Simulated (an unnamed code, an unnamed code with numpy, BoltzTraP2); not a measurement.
**SnO2 (Cassiterite): deformation potentials from strained cells**

What does a small strain do to the gap and valleys of SnO2 (Cassiterite)?

Method: DFT LDA, scalar-relativistic, plane waves, PAW, in the unnamed code.

Experimental background.

For SnO2, rutile (bulk crystal), “Study on the Photocatalytic Properties of Flower-Shaped SnO2” (2022, pmc:9565917) quotes earlier work: band gap (experimental gap quoted from earlier work) 3.6 eV [literature value quoted in passing in the paper's theory part; sample, method and …].

Most raw output is cut from this account.

**1. Set-up**

It takes space group P4_2/mnm (No. 136, tetragonal). The conventional cell has a = 4.738 Å, b = 4.738 Å, c = 3.187 Å, α = 90.00°, β = 90.00°, γ = 90.00°. Nearest to Sn lie 6 O at 2.05 to 2.06 Å. O has 3 Sn at 2.05 to 2.06 Å nearest. Farther neighbours and most contacts between anions are not listed.

**2. Run at the given cell**

The cell keeps its given size, so that the results do not carry the functional's error in volume. The ions relax in it.

Contents of input.yaml:

```yaml
crystal:
  lattice:
    - [4.738, 0.0, 0.0]
    - [0.0, 4.738, 0.0]
    - [0.0, 0.0, 3.1865]
  atoms:
    - { symbol: Sn, position: [0.0, 0.0, 0.0] }
    - { symbol: Sn, position: [0.5, 0.5, 0.5] }
    - { symbol: O, position: [0.3071, 0.3071, 0.0] }
    - { symbol: O, position: [0.1929, 0.8071, 0.5] }
    - { symbol: O, position: [0.6929, 0.6929, 0.0] }
    - { symbol: O, position: [0.8071, 0.1929, 0.5] }
kpoints:
  mp_grid: { grid: [6, 6, 8] }
hamiltonian:
  xc: lda
scf:
  occupations: { method: gaussian, width: 0.02 }
output:
  forces: true
  stress: true
  eigenvalues: true
  populations: true
  write_density: true
  write_potential: true
  elf: true
  volumetric_format: npy
relax:
  adjacent_minimum: "off"
  f_tol: 0.001
  max_steps: 60
```

The run is started by

```console
dft run input.yaml --threads 4 --pin off --max-ram 9216MiB --backend cpu --events-out ev --progress --plain --runs-dir out
```

The job ended after 5.7 s (4 threads of Arm Neoverse V2, shared host; peak memory 0.44 GiB; 21 s of CPU time).

The steps of the relaxation:

| step | energy less that of the first step (eV) | largest force component (eV/Å) |
| --- | --- | --- |
| 1 | 0.0000 | 0.1096 |
| 2 | -0.0019 | 0.0338 |
| 3 | -0.0021 | 0.0003 |
| 4 | -0.0021 | 0.0003 |

Forces are held to the 16 operations that the run works with; a distortion that breaks them can't arise in this run.

Final coordinates:

```xyz
6
Lattice="4.7380 0.0000 0.0000 0.0000 4.7380 0.0000 0.0000 0.0000 3.1865" Properties=species:S:1:pos:R:3 pbc="T T T"
Sn    0.0000    0.0000    0.0000
Sn    2.3690    2.3690    1.5933
O     1.4502    1.4502    0.0000
O     0.9188    3.8192    1.5933
O     3.2878    3.2878    0.0000
O     3.8192    0.9188    1.5933
```

This step gave:

```
free energy                         : -13980.3612 eV
pressure                            : -0.9700 GPa
energy per atom                     : -2330.0602 eV
volume per atom                     : 11.92 Å³
VBM k                               : 0, 0, 0
CBM k                               : 0, 0, 0
gap on the ground-state mesh        : 1.112 eV
direct gap on the ground-state mesh : 1.112 eV
```

The relaxation ends 0.4 meV an atom lower, with a largest force component of 2.8e-4 eV/Å.

**3. Curvature at the band edges**

Central differences along 13 directions give the curvature at each extremum. Two step lengths are used, which the caption names.

Contents of input.yaml:

```yaml
crystal:
  lattice:
    - [4.738, 0.0, 0.0]
    - [0.0, 4.738, 0.0]
    - [0.0, 0.0, 3.1865]
  atoms:
    - { symbol: Sn, position: [0.0, 0.0, 0.0] }
    - { symbol: Sn, position: [0.5, 0.5, 0.5] }
    - { symbol: O, position: [0.3060852451, 0.3060852451, 0.0] }
    - { symbol: O, position: [0.1939147549, 0.8060852451, 0.5] }
    - { symbol: O, position: [0.6939147549, 0.6939147549, 0.0] }
    - { symbol: O, position: [0.8060852451, 0.1939147549, 0.5] }
kpoints:
  mp_grid: { grid: [6, 6, 8] }
hamiltonian:
  xc: lda
scf:
  occupations: { method: gaussian, width: 0.01 }
  n_extra_bands: 12
output:
  eigenvalues: true
  eigenstates:
    kpoints:
      - [0.0, 0.0, 0.0]
      - [0.006032609, 0.0, 0.0]
      - [0.0, 0.006032609, 0.0]
      - [0.0, 0.0, 0.004057178]
      - [0.004265699, 0.004265699, 0.0]
      - [0.004265699, -0.004265699, 0.0]
      - [0.004265699, 0.0, 0.002868858]
      - [0.004265699, 0.0, -0.002868858]
      [... 98 more points cut here ...]
checkpoint:
  read: start.run
  write: ck
  compress: false
  write_wavefunctions: false
  write_every: 100000
```

The job ended after 3.6 s (4 threads; peak memory 0.42 GiB).

Numbers from this step:

```yaml
gap: 1.112 eV
least_direct_gap_at_the_extrema: 1.112 eV
```

Principal masses from central differences at 0.008 and 0.03 1/Å; none where several bands meet, where no mass tensor could be fitted or where the gap at the point is too small for a parabola. Band extrema:

| band | point | k1 | k2 | k3 | valleys in the zone | degeneracy | E - E_VBM (eV) | direct gap there (eV) | m1 (m_e) | m2 (m_e) | m3 (m_e) | DOS mass of one valley (m_e) | conductivity mass (m_e) | non-parabolicity (1/eV) |
| --- | --- | --- | --- | --- | --- | --- | --- | --- | --- | --- | --- | --- | --- | --- |
| conduction | Γ | 0 | 0 | 0 | 1 | 1 | 1.112 | 1.112 | 0.179 | 0.203 | 0.203 | 0.195 | 0.194 | - |
| valence | Γ | 0 | 0 | 0 | 1 | 1 | 0 | 1.112 | 1.24 | 1.24 | 1.7 | 1.37 | 1.36 | - |

The refined gap is 1.112 eV, within a few meV of the value on the ground-state mesh.

**4. Strained cell: uniform, +0.5 %**

Uniform scaling of the cell gives the volume potentials and the stiffness against it.

The cell differs from the one that the last finished run ended in (a 4.738 → 4.762 Å, b 4.738 → 4.762 Å, c 3.187 → 3.202 Å).

Contents of input.yaml:

```yaml
crystal:
  lattice:
    - [4.76169, 0.0, 0.0]
    - [0.0, 4.76169, 0.0]
    - [0.0, 0.0, 3.2024325]
  atoms:
    - { symbol: Sn, position: [0.0, 0.0, 0.0] }
    - { symbol: Sn, position: [0.5, 0.5, 0.5] }
    - { symbol: O, position: [0.3060852451, 0.3060852451, 0.0] }
    - { symbol: O, position: [0.1939147549, 0.8060852451, 0.5] }
    - { symbol: O, position: [0.6939147549, 0.6939147549, 0.0] }
    - { symbol: O, position: [0.8060852451, 0.1939147549, 0.5] }
kpoints:
  mp_grid: { grid: [6, 6, 8] }
hamiltonian:
  xc: lda
scf:
  occupations: { method: gaussian, width: 0.01 }
  n_extra_bands: 8
output:
  forces: true
  stress: true
  eigenvalues: true
  eigenstates: { kpoints: [[0.0, 0.0, 0.0], [0.0, 0.0, 0.0]] }
  write_potential: true
  volumetric_format: npy
relax:
  adjacent_minimum: "off"
  f_tol: 0.002
  max_steps: 30
```

The job ended after 5.1 s (4 threads; peak memory 0.44 GiB; 19 s of CPU time).

No atom moved by 0.005 Å in the relaxation.

From the run's Fermi level; bands 1 to 26 are filled. Levels at the listed points:

| k1 | k2 | k3 | band 24 (eV) | band 25 (eV) | band 26 (eV) | band 27 (eV) | band 28 (eV) | band 29 (eV) |
| --- | --- | --- | --- | --- | --- | --- | --- | --- |
| 0 | 0 | 0 | -1.262 | -1.262 | -0.4737 | 0.4737 | 5.317 | 5.546 |
| 0 | 0 | 0 | -1.262 | -1.262 | -0.4737 | 0.4737 | 5.317 | 5.546 |

The pressure is -3.94 GPa.

**5. Strained cell: uniform, -0.5 %**

The same strain reversed: the difference of the two runs gives the linear term.

The cell differs from the one that the last finished run ended in (a 4.762 → 4.714 Å, b 4.762 → 4.714 Å, c 3.202 → 3.171 Å).

input.yaml, as its differences from that of step 4:

```diff
@@ -2,5 +2,5 @@
   lattice:
-    - [4.76169, 0.0, 0.0]
-    - [0.0, 4.76169, 0.0]
-    - [0.0, 0.0, 3.2024325]
+    - [4.71431, 0.0, 0.0]
+    - [0.0, 4.71431, 0.0]
+    - [0.0, 0.0, 3.1705675]
   atoms:
```

It took 4.1 s on 4 threads; peak memory 0.44 GiB; 15 s of CPU time.

No atom moved by 0.005 Å in the relaxation.

From the run's Fermi level; bands 1 to 26 are filled. Levels at the listed points:

| k1 | k2 | k3 | band 24 (eV) | band 25 (eV) | band 26 (eV) | band 27 (eV) | band 28 (eV) | band 29 (eV) |
| --- | --- | --- | --- | --- | --- | --- | --- | --- |
| 0 | 0 | 0 | -1.458 | -1.458 | -0.6413 | 0.6413 | 5.45 | 5.534 |
| 0 | 0 | 0 | -1.458 | -1.458 | -0.6413 | 0.6413 | 5.45 | 5.534 |

The pressure is 2.25 GPa.

**6. Strained cell: along x, +0.5 %**

A stretch along x gives the potentials and stresses for that axis.

The cell differs from the one that the last finished run ended in (a 4.714 → 4.762 Å, b 4.714 → 4.738 Å, c 3.171 → 3.187 Å).

input.yaml, as its differences from that of step 5:

```diff
@@ -2,5 +2,5 @@
   lattice:
-    - [4.71431, 0.0, 0.0]
-    - [0.0, 4.71431, 0.0]
-    - [0.0, 0.0, 3.1705675]
+    - [4.76169, 0.0, 0.0]
+    - [0.0, 4.738, 0.0]
+    - [0.0, 0.0, 3.1865]
   atoms:
```

Elapsed: 6.6 s, on 4 threads; peak memory 0.48 GiB.

Hardly anything moved in the relaxation; the energy changed by under 0.2 meV an atom.

From the run's Fermi level; bands 1 to 26 are filled. Levels at the listed points:

| k1 | k2 | k3 | band 24 (eV) | band 25 (eV) | band 26 (eV) | band 27 (eV) | band 28 (eV) | band 29 (eV) |
| --- | --- | --- | --- | --- | --- | --- | --- | --- |
| 0 | 0 | 0 | -1.344 | -1.321 | -0.532 | 0.532 | 5.383 | 5.54 |
| 0 | 0 | 0 | -1.344 | -1.321 | -0.532 | 0.532 | 5.383 | 5.54 |

**7. Strained cell: along x, -0.5 %**

The opposite sign, so that central differences cancel the even orders.

The cell differs from the one that the last finished run ended in (a 4.762 → 4.714 Å).

input.yaml, as its differences from that of step 6:

```diff
@@ -2,3 +2,3 @@
   lattice:
-    - [4.76169, 0.0, 0.0]
+    - [4.71431, 0.0, 0.0]
     - [0.0, 4.738, 0.0]
```

Wall time 6.9 s (4 threads); peak memory 0.48 GiB.

Hardly anything moved in the relaxation; the energy changed by under 0.2 meV an atom.

From the run's Fermi level; bands 1 to 26 are filled. Levels at the listed points:

| k1 | k2 | k3 | band 24 (eV) | band 25 (eV) | band 26 (eV) | band 27 (eV) | band 28 (eV) | band 29 (eV) |
| --- | --- | --- | --- | --- | --- | --- | --- | --- |
| 0 | 0 | 0 | -1.395 | -1.373 | -0.581 | 0.581 | 5.385 | 5.51 |
| 0 | 0 | 0 | -1.395 | -1.373 | -0.581 | 0.581 | 5.385 | 5.51 |

**8. Strained cell: along z, +0.5 %**

A stretch along z gives the potentials and stresses for that axis.

The cell differs from the one that the last finished run ended in (a 4.714 → 4.738 Å, c 3.187 → 3.202 Å).

input.yaml, as its differences from that of step 7:

```diff
@@ -2,5 +2,5 @@
   lattice:
-    - [4.71431, 0.0, 0.0]
+    - [4.738, 0.0, 0.0]
     - [0.0, 4.738, 0.0]
-    - [0.0, 0.0, 3.1865]
+    - [0.0, 0.0, 3.2024325]
   atoms:
```

Run time: 4.1 s. Hardware: 4 threads; peak memory 0.44 GiB; 15 s of CPU time.

From the run's Fermi level; bands 1 to 26 are filled. Levels at the listed points:

| k1 | k2 | k3 | band 24 (eV) | band 25 (eV) | band 26 (eV) | band 27 (eV) | band 28 (eV) | band 29 (eV) |
| --- | --- | --- | --- | --- | --- | --- | --- | --- |
| 0 | 0 | 0 | -1.311 | -1.311 | -0.5212 | 0.5212 | 5.32 | 5.516 |
| 0 | 0 | 0 | -1.311 | -1.311 | -0.5212 | 0.5212 | 5.32 | 5.516 |

**9. Strained cell: along z, -0.5 %**

The cell differs from the one that the last finished run ended in (c 3.202 → 3.171 Å).

input.yaml, as its differences from that of step 8:

```diff
@@ -4,3 +4,3 @@
     - [0.0, 4.738, 0.0]
-    - [0.0, 0.0, 3.2024325]
+    - [0.0, 0.0, 3.1705675]
   atoms:
```

Run time: 4.1 s. Hardware: 4 threads; peak memory 0.44 GiB.

From the run's Fermi level; bands 1 to 26 are filled. Levels at the listed points:

| k1 | k2 | k3 | band 24 (eV) | band 25 (eV) | band 26 (eV) | band 27 (eV) | band 28 (eV) | band 29 (eV) |
| --- | --- | --- | --- | --- | --- | --- | --- | --- |
| 0 | 0 | 0 | -1.406 | -1.406 | -0.5909 | 0.5909 | 5.45 | 5.565 |
| 0 | 0 | 0 | -1.406 | -1.406 | -0.5909 | 0.5909 | 5.45 | 5.565 |

**10. Deformation potentials**

Levels of different cells share no zero. Differences between bands need none; single edges are taken against the potential at the nuclei.

This step: DFT LDA, scalar-relativistic, plane waves, PAW (unnamed code with numpy post-processing).

This step gave:

| Item | Value |
| --- | --- |
| modulus for uniform scaling (Voigt) | 206.4 GPa |
| conduction volume potential | -9.186 eV, from the electrostatic potential at the nuclei |
| valence volume potential | 1.99 eV, from the electrostatic potential at the nuclei |
| longitudinal constants | 242.6, 242.6, 425.7 GPa, along x, y and z of the run's Cartesian frame, ions relaxed |
| effective acoustic potentials | 10.22, 1.95 eV, electrons and holes, as the scattering model takes them: the volume part, with a shear part where a uniaxial potential or b and d were obtained; below cubic symmetry the r.m.s. over the strain directions that were run, each counted once |
| bulk modulus | 197.7 GPa |
| volume deformation potential of the gap | -11.18 eV, dE_gap/dlnV |
| pressure coefficient of the gap | 53.1 meV/GPa |

Central differences at +-0.005; hydro per unit volume strain; mean over a degenerate set; potential at the nuclei: smooth potential under a Gaussian of 0.2 Å, mean over atoms; neither reference gives absolute potentials. Deformation, by row:

| strain | band | point | kx (Å⁻¹) | ky (Å⁻¹) | kz (Å⁻¹) | dE/d(strain), from the electrostatic potential at the nuclei (eV) | the same from the deepest semicore band (eV) | lowest branch less the mean (eV) | highest branch less the mean (eV) |
| --- | --- | --- | --- | --- | --- | --- | --- | --- | --- |
| hydro | conduction | Γ | 0 | 0 | 0 | -9.186 | - | - | - |
| hydro | valence | Γ | 0 | 0 | 0 | 1.99 | - | - | - |
| xx | conduction | Γ | 0 | 0 | 0 | -7.616 | - | - | - |
| xx | valence | Γ | 0 | 0 | 0 | 2.192 | - | - | - |
| zz | conduction | Γ | 0 | 0 | 0 | -12.29 | - | - | - |
| zz | valence | Γ | 0 | 0 | 0 | 1.662 | - | - | - |

One per cent more volume, by uniform scaling, moves the gap of 1.11 eV by -112 meV.

**11. Outcome**

```
modulus for uniform scaling (Voigt)     : 206.4 GPa
conduction volume potential             : -9.186 eV, from the electrostatic potential at the nuclei
valence volume potential                : 1.99 eV, from the electrostatic potential at the nuclei
longitudinal constants                  : 242.6, 242.6, 425.7 GPa, along x, y and z of the run's Cartesian frame, ions relaxed
effective acoustic potentials           : 10.22, 1.95 eV, electrons and holes, as the scattering model takes them: the volume part, with a shear part where a uniaxial potential or b and d were obtained; below cubic symmetry the r.m.s. over the strain directions that were run, each counted once
bulk modulus                            : 197.7 GPa
volume deformation potential of the gap : -11.18 eV, dE_gap/dlnV
pressure coefficient of the gap         : 53.1 meV/GPa
```

The gap changes by -11.18 eV per unit of uniform volume strain, and by 53 meV per GPa of hydrostatic pressure. Uniform shrinking of the cell opens the gap. Differences between bands need no reference. Shifts of a single edge depend on the reference, and the one used here is not absolute. Spin–orbit coupling is left out, which can shift and split bands of the heavier elements. Heavy hole masses rest on level differences of a few meV, which the changing plane-wave count disturbs at this cutoff; they can be off by a quarter. Below cubic symmetry pressure strains the axes unequally, so the pressure coefficient is built from the potentials along the axes and differs from −a/B.

Computed beside measured:

| quantity | measured | LDA |
| --- | --- | --- |
| band gap (least gap) (eV) | 3.6 | 1.11 (-2.49 eV) |

Measured values from pmc:9565917 (2022).

**Verdict.** The band gap is off by -2.49 eV. Local and semilocal functionals usually give gaps below the measured ones. Spin-orbit coupling, left out here, can change the gap with such heavy elements. Zero-point and thermal motion shift the measured gap.

[Launcher and loader lines and one remark on files are left out of these logs.]

[Logs are printed without paths, hosts, clocks, repeated set-up lines and the standing remarks that a program may print on its own settings, such as how far it seeks lower states.]

[Hosts, paths, dates, database ids (printed as entryN), source tags and the programs' standing remarks are cut or masked in the printed files.]
